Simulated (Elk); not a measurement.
# K2Se (Fm-3m): optical spectra by all-electron TDDFT kernels and BSE

Can a cheap TDDFT kernel stand in for the Bethe-Salpeter equation in K2Se (Fm-3m)?

Main program and level: Elk 11.2.3 (patched build); LDA with a scissors shift, linear response and BSE, all-electron APW+lo.

This is a report of a sequence of runs, with most program output left out.

### Step 1. Starting point

Symmetry: Fm-3m, No. 225, cubic system. Conventional cell: a = 7.676 Å, b = 7.676 Å, c = 7.676 Å, α = 90.00°, β = 90.00°, γ = 90.00°. Nearest to K lie 4 Se at 3.32 Å. Nearest to Se lie 8 K at 3.32 Å. Farther neighbours and most contacts between anions are not listed.

The cell and positions come from the Crystallography Open Database and are kept as given unless a step says otherwise.

### Step 2. Ground state

The input, elk.in:

```
tasks
  0

xctype
  3

rgkmax
  8.5

gmaxvr
  18.0

lmaxapw
  10

lmaxo
  8

nxlo
  2

lorbcnd
  .true.

autolinengy
  .true.

tshift
  .false.

ngridk
  6 6 6

swidth
  0.0005

maxscl
  80

sppath
  './'

avec
  0.0000000000 7.2527688663 7.2527688663
  7.2527688663 0.0000000000 7.2527688663
  7.2527688663 7.2527688663 0.0000000000

atoms
  2
  'K.in'
  2
  0.2500000000 0.2500000000 0.2500000000
  0.7500000000 0.7500000000 0.7500000000
  'Se.in'
  1
  0.0000000000 0.0000000000 0.0000000000
```

Started as:

```console
OMP_NUM_THREADS=4 elk > log
```

Run time: 25 s. Hardware: 4 threads of Arm Neoverse V1, shared host; peak memory 0.34 GiB; 81 s of CPU time.

Gap 1.90 eV, least direct gap 2.04 eV on this mesh.

### Step 3. TB09 potential

The TB09 potential is fitted to give wider gaps than a GGA at the cost of a density functional; the difference of the two least direct gaps sets the scissors shift.

elk.in: that of step 2 with these lines changed.

```diff
@@ -4,3 +4,3 @@
 xctype
-  3
+  100 208 12
 
@@ -18,9 +18,3 @@
 
-nxlo
-  2
-
 lorbcnd
-  .true.
-
-autolinengy
   .true.
@@ -37,3 +31,12 @@
 maxscl
-  80
+  35
+
+mixtype
+  3
+
+epspot
+  1.e-5
+
+epsengy
+  1.0
```

Started as:

```console
OMP_NUM_THREADS=4 elk > log
```

Wall time 93 s (4 threads); peak memory 0.37 GiB.

Gap 4.35 eV, least direct gap 4.46 eV on this mesh. The potential's own target was not met, but the gap had settled. The shift taken is 2.422 eV.

### Step 4. Shifted mesh for spectra

Spectra converge faster on a mesh shifted off the symmetry points, so the states are solved again there.

elk.in: that of step 3 with these lines changed.

```diff
@@ -4,3 +4,3 @@
 xctype
-  100 208 12
+  3
 
@@ -18,3 +18,9 @@
 
+nxlo
+  2
+
 lorbcnd
+  .true.
+
+autolinengy
   .true.
@@ -25,3 +31,3 @@
 ngridk
-  6 6 6
+  2 2 2
 
@@ -31,12 +37,9 @@
 maxscl
-  35
+  80
 
-mixtype
-  3
+vkloff
+  0.05 0.15 0.25
 
-epspot
-  1.e-5
-
-epsengy
-  1.0
+nempty
+  10
```

Started as:

```console
OMP_NUM_THREADS=4 elk > log
```

Wall time 16 s (4 threads); peak memory 0.34 GiB.

Gap 2.16 eV, least direct gap 2.28 eV on this mesh.

### Step 5. Independent particles

The simplest spectrum: a sum over transitions, no local fields.

elk.in: that of step 4 with these lines changed.

```diff
@@ -1,3 +1,4 @@
 tasks
-  0
+  120
+  121
 
@@ -33,8 +34,2 @@
 
-swidth
-  0.0005
-
-maxscl
-  80
-
 vkloff
@@ -44,2 +39,20 @@
   10
+
+swidth
+  0.00551
+
+scissor
+  0.08900
+
+gmaxrf
+  2.5
+
+wplot
+  269 100 0
+  0.0 0.4946
+
+optcomp
+  1 1
+  2 2
+  3 3
```

Started as:

```console
OMP_NUM_THREADS=4 elk > log
```

The job ended after 1.4 s (4 threads; peak memory 0.23 GiB; 3.3 s of CPU time).

ε(0) = 3.38, tallest peak 7.46 at 7.25 eV.

### Step 6. RPA with local fields

Local fields come in through the Hartree kernel.

elk.in: that of step 5 with these lines changed.

```diff
@@ -1,4 +1,3 @@
 tasks
-  120
-  121
+  320
 
@@ -47,3 +46,3 @@
 gmaxrf
-  2.5
+  1.5
 
@@ -57,2 +56,5 @@
   3 3
+
+fxctype
+  1
```

Started as:

```console
OMP_NUM_THREADS=4 elk > log
```

The job ended after 4.5 s (4 threads; peak memory 0.29 GiB; 16 s of CPU time).

ε(0) = 2.90, tallest peak 5.48 at 4.75 eV.

### Step 7. Bootstrap kernel

The bootstrap kernel is long-ranged and tied to the screening, and can bind an exciton.

elk.in: that of step 6 with these lines changed.

```diff
@@ -58,3 +58,3 @@
 fxctype
-  1
+  210
```

Started as:

```console
OMP_NUM_THREADS=4 elk > log
```

It took 5.6 s on 4 threads; peak memory 0.28 GiB; 17 s of CPU time.

ε(0) = 3.36, tallest peak 8.97 at 4.55 eV.

### Step 8. Adiabatic LDA kernel

A local kernel lacks the 1/q² term that binds excitons in a solid.

elk.in: that of step 7 with these lines changed.

```diff
@@ -58,3 +58,3 @@
 fxctype
-  210
+  3
```

Started as:

```console
OMP_NUM_THREADS=4 elk > log
```

Wall time 9.7 s (4 threads); peak memory 0.29 GiB; 21 s of CPU time.

ε(0) = 3.06, tallest peak 6.18 at 4.70 eV.

### Step 9. Inverse dielectric matrix

The static inverse dielectric matrix screens the electron-hole attraction in the next steps.

elk.in: that of step 8 with these lines changed.

```diff
@@ -1,3 +1,3 @@
 tasks
-  320
+  180
 
@@ -46,3 +46,3 @@
 gmaxrf
-  1.5
+  2.5
 
@@ -56,5 +56,2 @@
   3 3
-
-fxctype
-  3
```

Started as:

```console
OMP_NUM_THREADS=4 elk > log
```

Run time: 22 s. Hardware: 4 threads; peak memory 0.28 GiB; 85 s of CPU time.

### Step 10. BSE

Light makes an electron and a hole together. The Bethe-Salpeter equation adds their screened attraction and their exchange, in a window of bands around the gap.

elk.in: that of step 9 with these lines changed.

```diff
@@ -1,3 +1,5 @@
 tasks
-  180
+  185
+  186
+  187
 
@@ -57,2 +59,8 @@
 
+nvbse
+  4
+
+ncbse
+  4
+
 sppath
```

Started as:

```console
OMP_NUM_THREADS=4 elk > log
```

It took 5 s on 4 threads; peak memory 0.29 GiB.

ε(0) = 3.12, tallest peak 8.84 at 3.40 eV; lowest state 3.393 eV.

The ε₂, BSE has structure finer than the step of the table below, so its rows give means over 0.25 eV, whole bins alone (the curve runs from 0 to 13.4 eV). Peaks (eV: height): 3.402: 8.84, 4.503: 3.18, 5.704: 6.53.

Broadening 0.15 eV; scissors 2.42 eV from TB09; shifted mesh; transition window only; mean of xx, yy and zz. Limits: finite bands, cutoff and mesh; coarse k mesh; exciton not shown settled in the k mesh. ε₂, BSE against photon energy; means over each step:

```tsv
photon energy (eV)	ε₂, BSE
0.25	0.00872
0.50	0.0179
0.75	0.0280
1.00	0.0398
1.25	0.0543
1.50	0.0729
1.75	0.0984
2.00	0.136
2.25	0.196
2.50	0.306
2.75	0.549
3.00	1.31
3.25	4.91
3.50	6.98
3.75	2.64
4.00	1.14
4.25	1.38
4.50	2.77
4.75	1.87
5.00	2.90
5.25	4.80
5.50	4.82
5.75	6.31
6.00	4.86
6.25	3.90
6.50	2.98
6.75	1.61
7.00	1.25
7.25	1.24
7.50	0.821
7.75	0.354
8.00	0.199
8.25	0.148
8.50	0.130
8.75	0.155
9.00	0.0911
9.25	0.0609
9.50	0.0486
9.75	0.0408
10.00	0.0352
10.25	0.0307
10.50	0.0272
10.75	0.0243
11.00	0.0218
11.25	0.0197
11.50	0.0180
11.75	0.0165
12.00	0.0152
12.25	0.0142
12.50	0.0133
12.75	0.0128
13.00	0.0130
13.25	0.0165
```

### Step 11. BSE, triplet (no exchange term)

elk.in: that of step 10 with these lines changed.

```diff
@@ -65,2 +65,5 @@
 
+hxbse
+  .false.
+
 sppath
```

Started as:

```console
OMP_NUM_THREADS=4 elk > log
```

Run time: 4.3 s. Hardware: 4 threads; peak memory 0.28 GiB.

The lowest triplet lies at 3.287 eV; without spin-orbit coupling triplets are dark, so no spectrum is read.

### Step 12. BSE, no direct term

elk.in: that of step 11 with these lines changed.

```diff
@@ -65,3 +65,3 @@
 
-hxbse
+hdbse
   .false.
```

Started as:

```console
OMP_NUM_THREADS=4 elk > log
```

Elapsed: 2.1 s, on 4 threads; peak memory 0.29 GiB.

ε(0) = 2.47, tallest peak 6.10 at 7.40 eV; lowest state 4.751 eV.

### Step 13. BSE, fewer transitions

elk.in: that of step 12 with these lines changed.

```diff
@@ -60,9 +60,6 @@
 nvbse
-  4
+  3
 
 ncbse
-  4
-
-hdbse
-  .false.
+  3
```

Started as:

```console
OMP_NUM_THREADS=4 elk > log
```

The job ended after 3.7 s (4 threads; peak memory 0.28 GiB; 12 s of CPU time).

ε(0) = 3.02, tallest peak 8.79 at 3.40 eV; lowest state 3.395 eV.

### Step 14. BSE, beyond Tamm-Dancoff

elk.in: that of step 13 with these lines changed.

```diff
@@ -60,6 +60,9 @@
 nvbse
-  3
+  4
 
 ncbse
-  3
+  4
+
+bsefull
+  .true.
```

Started as:

```console
OMP_NUM_THREADS=4 elk > log
```

Wall time 7 s (4 threads); peak memory 0.29 GiB.

ε(0) = 3.13, tallest peak 8.91 at 3.40 eV; lowest state 3.392 eV.

### Step 15. BSE, more valence bands than there are

elk.in: that of step 14 with these lines changed.

```diff
@@ -60,3 +60,3 @@
 nvbse
-  4
+  200
 
@@ -64,5 +64,2 @@
   4
-
-bsefull
-  .true.
```

Started as:

```console
OMP_NUM_THREADS=4 elk > log
```

Wall time 0.62 s (4 threads); peak memory 0.2 GiB.

The run stopped with an error after 0.62 s.

The program's words: Error(genidxbse): not enough valence states, reduce nvbse

The fault put into this input: more valence bands than there are.

### Step 16. The spectra together

All on the shifted 2×2×2 mesh, broadened by 0.15 eV. Times are wall times on 4 threads of Arm Neoverse V1, shared host, good to a factor of about two. BSE times leave out the screening step.

```tsv
level	ε(0)	tallest peak (eV)	height	lowest state (eV)	binding (eV)	time
independent particles	3.38	7.25	7.46	-	-	1.4 s
RPA with local fields	2.90	4.75	5.48	-	-	4.5 s
bootstrap kernel	3.36	4.55	8.97	-	-	5.6 s
adiabatic LDA kernel	3.06	4.70	6.18	-	-	9.7 s
BSE	3.12	3.40	8.84	3.393	1.310	5 s
BSE, triplet (no exchange term)	-	-	-	3.287	1.416	4.3 s
BSE, no direct term	2.47	7.40	6.10	4.751	-0.048	2.1 s
BSE, fewer transitions	3.02	3.40	8.79	3.395	1.308	3.7 s
BSE, beyond Tamm-Dancoff	3.13	3.40	8.91	3.392	1.312	7 s
```

### Step 17. Results

```
LDA gap               : 1.90 eV
TB09 gap              : 4.35 eV (loop not fully converged; the shift rests on it)
lowest exciton, BSE   : 3.39 eV (not settled in the k mesh)
kernel nearest to BSE : bootstrap kernel
```

In words: Judged by the weight under ε₂ up to 1 eV above the direct gap, bootstrap kernel comes nearest to BSE (56 % of it); the others hold 40 % (independent particles), 37 % (adiabatic LDA kernel) and 32 % (RPA with local fields). BSE puts the lowest exciton at 3.39 eV, 1.31 eV under the least direct gap on this mesh; one mesh cell's Coulomb term is 1.46 eV, so the binding is not shown settled. Local fields lower ε(0) from 3.38 to 2.90. BSE gives 3.12 from its narrow window of bands, against 2.47 without the direct term. The variant «triplet (no exchange term)» moves the lowest state by −0.106 eV. The variant «no direct term» moves the lowest state by +1.358 eV. The variant «fewer transitions» moves the lowest state by +0.002 eV. The variant «beyond Tamm-Dancoff» moves the lowest state by −0.001 eV. The mesh is coarse, so peak shapes are jagged and only trends between levels carry over. The shifted mesh breaks the symmetry, so axes that should agree can differ.

[Paths, hosts, dates, memory and timing lines, banners, echoed tables and standing remarks are left out of the program output.]

[Logs are printed without paths, hosts, clocks, repeated set-up lines and the standing remarks that a program may print on its own settings, such as how far it seeks lower states.]

[Runs of the session that timed out or met a known fault of the program may be left out.]

[Hosts, paths, dates, database ids (printed as entryN), source tags and the programs' standing remarks are cut or masked in the printed files.]
